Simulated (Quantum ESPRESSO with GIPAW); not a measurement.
# How 119Sn shifts follow the surroundings

All values are calculated: GIPAW with PBEsol, plane-wave PAW files from pslibrary 1.0.0 recipes, without spin-orbit coupling and without the macroscopic shape term, which differs by a few ppm between crystals (Quantum ESPRESSO with GIPAW, a patched development version). 

Some cells are computed entries of the Materials Project and may be hypothetical forms.

One Sn site from each crystal (a cation's neighbours lie within 1.2 to 1.3 times its shortest bond, with room for larger anions, an anion's are the cations that count it, and covalent partners count by their radii):

```
  crystal  space group  surroundings  neighbours  mean bond (Å)  σ_iso (ppm)  span (ppm)
  Sn2ClF3        P2_13          SnF3           3          2.143         3500         550
    SnCl2         Pnma         SnCl5           5          2.849         3393         272
     SnS2        Fd-3m          SnS6           6          2.583         3098          42
     SnS2       P6_3mc          SnS6           6          2.581         3055         165
     SnO2     P4_2/mnm          SnO6           6          2.055         2968         118
SnH8N2Cl6        Fm-3m         SnCl6           6          2.456         2819           0
```

Ranges by kind of site: S6: 3055 to 3098 ppm (2 sites).

**Question.** Estimate the values for two more sites:

```
crystal  space group  surroundings  neighbours  mean bond (Å)
   SnO2         R-3m          SnO6           6          2.115
   SnO2     P6_3/mmc          SnO6           6          2.114
```

Calculated:

```
crystal  space group  surroundings  neighbours  mean bond (Å)  σ_iso (ppm)  span (ppm)
   SnO2         R-3m          SnO6           6          2.115         2833          56
   SnO2     P6_3/mmc          SnO6           6          2.114         2825          45
```

SnO2 (R-3m) differs by 135 ppm from the one listed site of the same kind. SnO2 (P6_3/mmc) differs by 143 ppm from the one listed site of the same kind.

Wall times in the study that this comes from, which may hold more runs than are used here (PBEsol, cutoff 55 Ry), on shared hosts:

| program | run | formula | atoms | k-mesh | hardware | runs | wall time |
| --- | --- | --- | --- | --- | --- | --- | --- |
| Quantum ESPRESSO's pw.x | SCF | SnS2; SnO2 | 6 to 12 | 7×7×7 to 14×14×4 | 4 MPI ranks of Arm Neoverse V1 | 3 | 2 to 3.5 min each |
| Quantum ESPRESSO's gipaw.x | NMR shieldings | various | 3 to 17 | 4×6×3 to 13×13×13 | 4 MPI ranks of Arm Neoverse V1 | 6 | 15 to 61 min each |
| Quantum ESPRESSO | SCF | SnCl2; SnO2; SnH8N2Cl6 | 3 to 17 | 4×6×3 to 13×13×13 | 4 MPI ranks of Arm Neoverse V1 | 3 | 88 s to 3.4 min each |
| Quantum ESPRESSO's pw.x | SCF | Sn2ClF3; SnO2 | 6 to 24 | 4×4×4 to 9×9×14 | 4 MPI ranks of Arm Neoverse V2 | 2 | 2.2 to 2.8 min each |
| Quantum ESPRESSO's gipaw.x | NMR shieldings | Sn2ClF3; SnO2 | 6 to 24 | 4×4×4 to 9×9×14 | 4 MPI ranks of Arm Neoverse V2 | 2 | 24 to 32 min each |

Each time is that of one step. Some steps read the files of earlier runs, which need not all be listed here.

[Logs are printed without paths, hosts, clocks, repeated set-up lines and the standing remarks that a program may print on its own settings, such as how far it seeks lower states.]

[Hosts, paths, dates, database ids (printed as entryN), source tags and the programs' standing remarks are cut or masked in the printed files.]

[This study's Quantum ESPRESSO runs used a patched development version (8.0dev).]
